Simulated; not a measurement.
# C (Diamond): band edges against volume, part 2 of 3

How do the gap and the masses of C (Diamond) follow its volume? The cell was relaxed beforehand at this level; its volume lies 0.5 % under that of the starting entry.

DFT r2SCAN, scalar-relativistic, plane waves, PAW; PAW set soft_1.

So far, gap (eV): step 4 (band edges, V/V0 = 1) 4.36; step 6 (cell volume -2.0 %) 4.41; step 8 (cell volume +2.0 %) 4.31; step 10 (cell volume -4.0 %) 4.46.

## 11. Cell, V/V0 = 1.04

The cell differs from the one that the last finished run ended in (a 2.483 → 2.551 Å, b 2.483 → 2.551 Å, c 2.483 → 2.551 Å).

Input file input.yaml:

```yaml
crystal:
  lattice:
    - [0.0, 1.8035701224, 1.8035701224]
    - [1.8035701224, 0.0, 1.8035701224]
    - [1.8035701224, 1.8035701224, 0.0]
  atoms:
    - { symbol: C, position: [0.5, 0.5, 0.5] }
    - { symbol: C, position: [0.75, 0.75, 0.75] }
kpoints:
  mp_grid: { grid: [8, 8, 8] }
hamiltonian:
  xc: r2scan
  pseudopotentials: { kind: paw, paw: { folder: soft_1 } }
scf:
  occupations: { method: gaussian, width: 0.02 }
output:
  forces: true
  stress: true
  eigenvalues: true
```

On the command line:

```console
> dft run input.yaml --threads 4 --pin off --max-ram 9216MiB --backend cpu --events-out ev --progress --plain --runs-dir out
```

Numbers of over 12 decimals in the logs are rounded to 6 here.

Output:

```text
[...]
Crystal: 2 atoms, lattice volume = 11.734 Å³
Basis set: ecut = 500 eV, 307 PW (Γ), exchange–correlation on 80×80×80 points (64 copies of the dense FFT grid, shifted against one another)
Bands: 8, of which v1, the nominal top of the filled ones, is band 4 counted from 1 (3 counted from 0)
Symmetry: 48 space group operations
[...]
k-points: 29 of 512
[...]
Free energy (F): -503.082270 eV
[...]
Internal energy: -503.082270 eV  (E = F + TS)
E sigma→0 (E₀):  -503.082270 eV
Fermi energy:    14.852241 eV
[...]
--- Stress (GPa, compression-positive) ---
      -16.411503       0.000000       0.000000
        0.000000     -16.411503       0.000000
       -0.000000       0.000000     -16.411503
  P = ⅓ Tr σ = -16.4115 GPa (-164.115 kbar)
--- Band table (eV; the first three rows and the last of 29) ---
[...]
[key lines of the parts left out:]
SCF converged after 6 iterations
```

It took 0.33 s on 4 threads of Arm Neoverse V2, shared host; peak memory 0.27 GiB.

The pressure is -16.41 GPa.

The run ends at a pressure of -16.41 GPa.

## 12. Band edges, V/V0 = 1.04

input.yaml, the sections that differ from step 11:

```yaml
scf:
  occupations: { method: gaussian, width: 0.01 }
  n_extra_bands: 8
output:
  eigenvalues: true
  eigenstates:
    kpoints:
      - [0.0, 0.360651465, 0.360651465]
      - [0.0, 0.362947841, 0.362947841]
      - [0.002296377, 0.360651465, 0.362947841]
      - [0.002296377, 0.362947841, 0.360651465]
      - [0.001623784, 0.362275248, 0.363899032]
      - [-0.001623784, 0.362275248, 0.360651465]
      - [0.001623784, 0.363899032, 0.362275248]
      - [-0.001623784, 0.360651465, 0.362275248]
      [... 98 more points cut here ...]
checkpoint:
  read: start.run
  write: ck
  compress: false
  write_wavefunctions: false
  write_every: 100000
# crystal, kpoints, hamiltonian: as in step 11
```

Output:

```text
[...]
Crystal: 2 atoms, lattice volume = 11.734 Å³
Basis set: ecut = 500 eV, 307 PW (Γ), exchange–correlation on 80×80×80 points (64 copies of the dense FFT grid, shifted against one another)
Bands: 12, of which v1, the nominal top of the filled ones, is band 4 counted from 1 (3 counted from 0)
Symmetry: 48 space group operations
[...]
k-points: 29 of 512
[...]
Fermi energy:    14.852262 eV
[...]
--- Band table (eV; the first three rows and the last of 29) ---
  k-point 0: bands = [-9.5040, 12.7150, 12.7150, 12.7150, 18.4972, 18.4972, 18.4972, 25.6485, ... 4 higher]
  k-point 1: bands = [-9.0633, 10.2017, 12.0464, 12.0464, 19.3780, 19.3780, 19.7631, 26.1734, ... 4 higher]
  k-point 2: bands = [-7.7566, 5.8844, 10.9214, 10.9214, 20.7651, 20.7651, 20.8639, 27.5236, ... 4 higher]
  k-point 28: bands = [0.1023, 0.1023, 4.3099, 4.3099, 23.8189, 23.8189, 25.1720, 25.1720, ... 4 higher]
[key lines of the parts left out:]
SCF converged after 2 iterations
Free energy (F): -503.082270 eV
```

It took 0.47 s on 4 threads; peak memory 0.25 GiB.

Principal masses from central differences at 0.008 and 0.03 1/Å; none where several bands meet, where no mass tensor could be fitted or where the gap at the point is too small for a parabola. Band extrema:

```tsv
band	point	k1	k2	k3	valleys in the zone	degeneracy	E - E_VBM (eV)	direct gap there (eV)	m1 (m_e)	m2 (m_e)	m3 (m_e)	DOS mass of one valley (m_e)	conductivity mass (m_e)	non-parabolicity (1/eV)
conduction	Γ-X 0.72	0	0.3607	0.3607	6	1	4.268	9.999	0.276	0.276	1.54	0.489	0.38	-
valence	Γ	0	0	0	1	3	0	5.782	-	-	-	-	-	-
```

The gap is 4.268 eV, -92 meV against the first member of the series.

## 13. Cell, V/V0 = 0.94

The cell differs from the one that the last finished run ended in (a 2.551 → 2.466 Å, b 2.551 → 2.466 Å, c 2.551 → 2.466 Å).

input.yaml, the sections that differ from step 12:

```yaml
crystal:
  lattice:
    - [0.0, 1.7438048064, 1.7438048064]
    - [1.7438048064, 0.0, 1.7438048064]
    - [1.7438048064, 1.7438048064, 0.0]
  atoms:
    - { symbol: C, position: [0.5, 0.5, 0.5] }
    - { symbol: C, position: [0.75, 0.75, 0.75] }
scf:
  occupations: { method: gaussian, width: 0.02 }
output:
  forces: true
  stress: true
  eigenvalues: true
# kpoints, hamiltonian: as in step 12
# checkpoint: removed
```

Output:

```text
[...]
Crystal: 2 atoms, lattice volume = 10.605 Å³
Basis set: ecut = 500 eV, 283 PW (Γ), exchange–correlation on 72×72×72 points (64 copies of the dense FFT grid, shifted against one another)
Bands: 8, of which v1, the nominal top of the filled ones, is band 4 counted from 1 (3 counted from 0)
Symmetry: 48 space group operations
[...]
k-points: 29 of 512
[...]
Free energy (F): -503.043332 eV
[...]
Internal energy: -503.043332 eV  (E = F + TS)
E sigma→0 (E₀):  -503.043332 eV
Fermi energy:    16.828436 eV
[...]
--- Stress (GPa, compression-positive) ---
       31.164850       0.000000       0.000000
       -0.000000      31.164850      -0.000000
        0.000000       0.000000      31.164850
  P = ⅓ Tr σ = 31.1649 GPa (311.649 kbar)
--- Band table (eV; the first three rows and the last of 29) ---
[...]
[key lines of the parts left out:]
SCF converged after 6 iterations
```

Run time: 0.31 s. Hardware: 4 threads; peak memory 0.26 GiB.

The pressure is 31.16 GPa.

The run ends at a pressure of 31.16 GPa.

## 14. Band edges, V/V0 = 0.94

input.yaml, the sections that differ from step 13:

```yaml
scf:
  occupations: { method: gaussian, width: 0.01 }
  n_extra_bands: 8
output:
  eigenvalues: true
  eigenstates:
    kpoints:
      - [0.0, 0.363753862, 0.363753862]
      - [0.0, 0.365974143, 0.365974143]
      - [0.002220281, 0.363753862, 0.365974143]
      - [0.002220281, 0.365974143, 0.363753862]
      - [0.001569976, 0.365323838, 0.366893814]
      - [-0.001569976, 0.365323838, 0.363753862]
      - [0.001569976, 0.366893814, 0.365323838]
      - [-0.001569976, 0.363753862, 0.365323838]
      [... 98 more points cut here ...]
checkpoint:
  read: start.run
  write: ck
  compress: false
  write_wavefunctions: false
  write_every: 100000
# crystal, kpoints, hamiltonian: as in step 13
```

Output:

```text
[...]
Crystal: 2 atoms, lattice volume = 10.605 Å³
Basis set: ecut = 500 eV, 283 PW (Γ), exchange–correlation on 72×72×72 points (64 copies of the dense FFT grid, shifted against one another)
Bands: 12, of which v1, the nominal top of the filled ones, is band 4 counted from 1 (3 counted from 0)
Symmetry: 48 space group operations
[...]
k-points: 29 of 512
[...]
Fermi energy:    16.828456 eV
[...]
--- Band table (eV; the first three rows and the last of 29) ---
  k-point 0: bands = [-9.0591, 14.5727, 14.5727, 14.5727, 20.6419, 20.6419, 20.6419, 29.9352, ... 4 higher]
  k-point 1: bands = [-8.5870, 11.8640, 13.8285, 13.8285, 21.6207, 21.6207, 22.1646, 30.2773, ... 4 higher]
  k-point 2: bands = [-7.1841, 7.2414, 12.5952, 12.5952, 23.1155, 23.1155, 23.7181, 31.1130, ... 4 higher]
  k-point 28: bands = [1.3816, 1.3816, 5.2586, 5.2586, 26.1636, 26.1636, 28.3869, 28.3869, ... 4 higher]
[key lines of the parts left out:]
SCF converged after 2 iterations
Free energy (F): -503.043332 eV
```

It took 0.45 s on 4 threads; peak memory 0.24 GiB.

Principal masses from central differences at 0.008 and 0.03 1/Å; none where several bands meet, where no mass tensor could be fitted or where the gap at the point is too small for a parabola. Band extrema:

```tsv
band	point	k1	k2	k3	valleys in the zone	degeneracy	E - E_VBM (eV)	direct gap there (eV)	m1 (m_e)	m2 (m_e)	m3 (m_e)	DOS mass of one valley (m_e)	conductivity mass (m_e)	non-parabolicity (1/eV)
conduction	Γ-X 0.73	0	0.3638	0.3638	6	1	4.508	10.85	0.275	0.275	1.6	0.495	0.379	-
valence	Γ	0	0	0	1	3	0	6.069	-	-	-	-	-	-
```

The gap is 4.508 eV, +148 meV against the first member of the series.

## 15. Cell, V/V0 = 1.06

The cell differs from the one that the last finished run ended in (a 2.466 → 2.567 Å, b 2.466 → 2.567 Å, c 2.466 → 2.567 Å).

input.yaml, the sections that differ from step 14:

```yaml
crystal:
  lattice:
    - [0.0, 1.8150581399, 1.8150581399]
    - [1.8150581399, 0.0, 1.8150581399]
    - [1.8150581399, 1.8150581399, 0.0]
  atoms:
    - { symbol: C, position: [0.5, 0.5, 0.5] }
    - { symbol: C, position: [0.75, 0.75, 0.75] }
scf:
  occupations: { method: gaussian, width: 0.02 }
output:
  forces: true
  stress: true
  eigenvalues: true
# kpoints, hamiltonian: as in step 14
# checkpoint: removed
```

Output:

```text
[...]
Crystal: 2 atoms, lattice volume = 11.959 Å³
Basis set: ecut = 500 eV, 307 PW (Γ), exchange–correlation on 80×80×80 points (64 copies of the dense FFT grid, shifted against one another)
Bands: 8, of which v1, the nominal top of the filled ones, is band 4 counted from 1 (3 counted from 0)
Symmetry: 48 space group operations
[...]
k-points: 29 of 512
[...]
Free energy (F): -503.054059 eV
[...]
Internal energy: -503.054059 eV  (E = F + TS)
E sigma→0 (E₀):  -503.054059 eV
Fermi energy:    14.496773 eV
[...]
--- Stress (GPa, compression-positive) ---
      -23.536852      -0.000000      -0.000000
        0.000000     -23.536852      -0.000000
        0.000000      -0.000000     -23.536852
  P = ⅓ Tr σ = -23.5369 GPa (-235.369 kbar)
--- Band table (eV; the first three rows and the last of 29) ---
[...]
[key lines of the parts left out:]
SCF converged after 6 iterations
```

Wall time 0.32 s (4 threads); peak memory 0.27 GiB.

The pressure is -23.54 GPa.

The run ends at a pressure of -23.54 GPa.

## 16. Band edges, V/V0 = 1.06

input.yaml, the sections that differ from step 15:

```yaml
scf:
  occupations: { method: gaussian, width: 0.01 }
  n_extra_bands: 8
output:
  eigenvalues: true
  eigenstates:
    kpoints:
      - [0.0, 0.360176024, 0.360176024]
      - [0.0, 0.362487028, 0.362487028]
      - [0.002311004, 0.360176024, 0.362487028]
      - [0.002311004, 0.362487028, 0.360176024]
      - [0.001634126, 0.361810151, 0.363444277]
      - [-0.001634126, 0.361810151, 0.360176024]
      - [0.001634126, 0.363444277, 0.361810151]
      - [-0.001634126, 0.360176024, 0.361810151]
      [... 98 more points cut here ...]
checkpoint:
  read: start.run
  write: ck
  compress: false
  write_wavefunctions: false
  write_every: 100000
# crystal, kpoints, hamiltonian: as in step 15
```

Output:

```text
[...]
Crystal: 2 atoms, lattice volume = 11.959 Å³
Basis set: ecut = 500 eV, 307 PW (Γ), exchange–correlation on 80×80×80 points (64 copies of the dense FFT grid, shifted against one another)
Bands: 12, of which v1, the nominal top of the filled ones, is band 4 counted from 1 (3 counted from 0)
Symmetry: 48 space group operations
[...]
k-points: 29 of 512
[...]
Fermi energy:    14.496795 eV
[...]
--- Band table (eV; the first three rows and the last of 29) ---
  k-point 0: bands = [-9.5825, 12.3814, 12.3814, 12.3814, 18.1097, 18.1097, 18.1097, 24.8752, ... 4 higher]
  k-point 1: bands = [-9.1476, 9.9019, 11.7262, 11.7262, 18.9730, 18.9730, 19.3282, 25.4320, ... 4 higher]
  k-point 2: bands = [-7.8587, 5.6397, 10.6208, 10.6208, 20.3401, 20.3401, 20.3442, 26.8701, ... 4 higher]
  k-point 28: bands = [-0.1270, -0.1270, 4.1388, 4.1388, 23.3928, 23.3928, 24.5921, 24.5921, ... 4 higher]
[key lines of the parts left out:]
SCF converged after 2 iterations
Free energy (F): -503.054059 eV
```

It took 0.47 s on 4 threads; peak memory 0.25 GiB; 1.4 s of CPU time.

Principal masses from central differences at 0.008 and 0.03 1/Å; none where several bands meet, where no mass tensor could be fitted or where the gap at the point is too small for a parabola. Band extrema:

```tsv
band	point	k1	k2	k3	valleys in the zone	degeneracy	E - E_VBM (eV)	direct gap there (eV)	m1 (m_e)	m2 (m_e)	m3 (m_e)	DOS mass of one valley (m_e)	conductivity mass (m_e)	non-parabolicity (1/eV)
conduction	Γ-X 0.72	0	0.3602	0.3602	6	1	4.224	9.846	0.276	0.276	1.53	0.489	0.38	-
valence	Γ	0	0	0	1	3	0	5.728	-	-	-	-	-	-
```

The gap is 4.224 eV, -136 meV against the first member of the series.

## 17. Cell, V/V0 = 0.91

The cell differs from the one that the last finished run ended in (a 2.567 → 2.440 Å, b 2.567 → 2.440 Å, c 2.567 → 2.440 Å).

input.yaml, the sections that differ from step 16:

```yaml
crystal:
  lattice:
    - [0.0, 1.7250527637, 1.7250527637]
    - [1.7250527637, 0.0, 1.7250527637]
    - [1.7250527637, 1.7250527637, 0.0]
  atoms:
    - { symbol: C, position: [0.5, 0.5, 0.5] }
    - { symbol: C, position: [0.75, 0.75, 0.75] }
scf:
  occupations: { method: gaussian, width: 0.02 }
output:
  forces: true
  stress: true
  eigenvalues: true
# kpoints, hamiltonian: as in step 16
# checkpoint: removed
```

Output:

```text
[...]
Crystal: 2 atoms, lattice volume = 10.267 Å³
Basis set: ecut = 500 eV, 259 PW (Γ), exchange–correlation on 72×72×72 points (64 copies of the dense FFT grid, shifted against one another)
Bands: 8, of which v1, the nominal top of the filled ones, is band 4 counted from 1 (3 counted from 0)
Symmetry: 48 space group operations
[...]
k-points: 29 of 512
[...]
Free energy (F): -502.957697 eV
[...]
Internal energy: -502.957697 eV  (E = F + TS)
E sigma→0 (E₀):  -502.957697 eV
Fermi energy:    17.495638 eV
[...]
--- Stress (GPa, compression-positive) ---
       50.368111       0.000000       0.000000
       -0.000000      50.368111       0.000000
       -0.000000      -0.000000      50.368111
  P = ⅓ Tr σ = 50.3681 GPa (503.681 kbar)
--- Band table (eV; the first three rows and the last of 29) ---
[...]
[key lines of the parts left out:]
SCF converged after 6 iterations
```

Run time: 0.31 s. Hardware: 4 threads; peak memory 0.26 GiB; 0.76 s of CPU time.

The pressure is 50.37 GPa.

The run ends at a pressure of 50.37 GPa.

## 18. Band edges, V/V0 = 0.91

input.yaml, the sections that differ from step 17:

```yaml
scf:
  occupations: { method: gaussian, width: 0.01 }
  n_extra_bands: 8
output:
  eigenvalues: true
  eigenstates:
    kpoints:
      - [0.0, 0.365208008, 0.365208008]
      - [0.0, 0.367404414, 0.367404414]
      - [0.002196405, 0.365208008, 0.367404414]
      - [0.002196405, 0.367404414, 0.365208008]
      - [0.001553093, 0.366761101, 0.368314195]
      - [-0.001553093, 0.366761101, 0.365208008]
      - [0.001553093, 0.368314195, 0.366761101]
      - [-0.001553093, 0.365208008, 0.366761101]
      [... 98 more points cut here ...]
checkpoint:
  read: start.run
  write: ck
  compress: false
  write_wavefunctions: false
  write_every: 100000
# crystal, kpoints, hamiltonian: as in step 17
```

Output:

```text
[...]
Crystal: 2 atoms, lattice volume = 10.267 Å³
Basis set: ecut = 500 eV, 259 PW (Γ), exchange–correlation on 72×72×72 points (64 copies of the dense FFT grid, shifted against one another)
Bands: 12, of which v1, the nominal top of the filled ones, is band 4 counted from 1 (3 counted from 0)
Symmetry: 48 space group operations
[...]
k-points: 29 of 512
[...]
Fermi energy:    17.495657 eV
[...]
--- Band table (eV; the first three rows and the last of 29) ---
  k-point 0: bands = [-8.9056, 15.2008, 15.2008, 15.2008, 21.3627, 21.3627, 21.3627, 31.3750, ... 4 higher]
  k-point 1: bands = [-8.4233, 12.4238, 14.4308, 14.4308, 22.3745, 22.3745, 22.9705, 31.6502, ... 4 higher]
  k-point 2: bands = [-6.9890, 7.6985, 13.1609, 13.1609, 23.9045, 23.9045, 24.6700, 32.3006, ... 4 higher]
  k-point 28: bands = [1.8152, 1.8152, 5.5778, 5.5778, 26.9469, 26.9469, 29.4683, 29.4683, ... 4 higher]
[key lines of the parts left out:]
SCF converged after 2 iterations
Free energy (F): -502.957697 eV
```

Elapsed: 0.47 s, on 4 threads; peak memory 0.24 GiB; 1.3 s of CPU time.

Principal masses from central differences at 0.008 and 0.03 1/Å; none where several bands meet, where no mass tensor could be fitted or where the gap at the point is too small for a parabola. Band extrema:

```tsv
band	point	k1	k2	k3	valleys in the zone	degeneracy	E - E_VBM (eV)	direct gap there (eV)	m1 (m_e)	m2 (m_e)	m3 (m_e)	DOS mass of one valley (m_e)	conductivity mass (m_e)	non-parabolicity (1/eV)
conduction	Γ-X 0.73	0	0.3652	0.3652	6	1	4.587	11.15	0.274	0.274	1.63	0.497	0.38	-
valence	Γ	0	0	0	1	3	0	6.162	-	-	-	-	-	-
```

The gap is 4.587 eV, +227 meV against the first member of the series.

(Part 2 of 3 ends here.)

[Launcher and loader lines and one remark on files are left out of these logs.]

[Logs are printed without paths, hosts, clocks, repeated set-up lines and the standing remarks that a program may print on its own settings, such as how far it seeks lower states.]

[Hosts, paths, dates, database ids (printed as entryN), source tags and the programs' standing remarks are cut or masked in the printed files.]
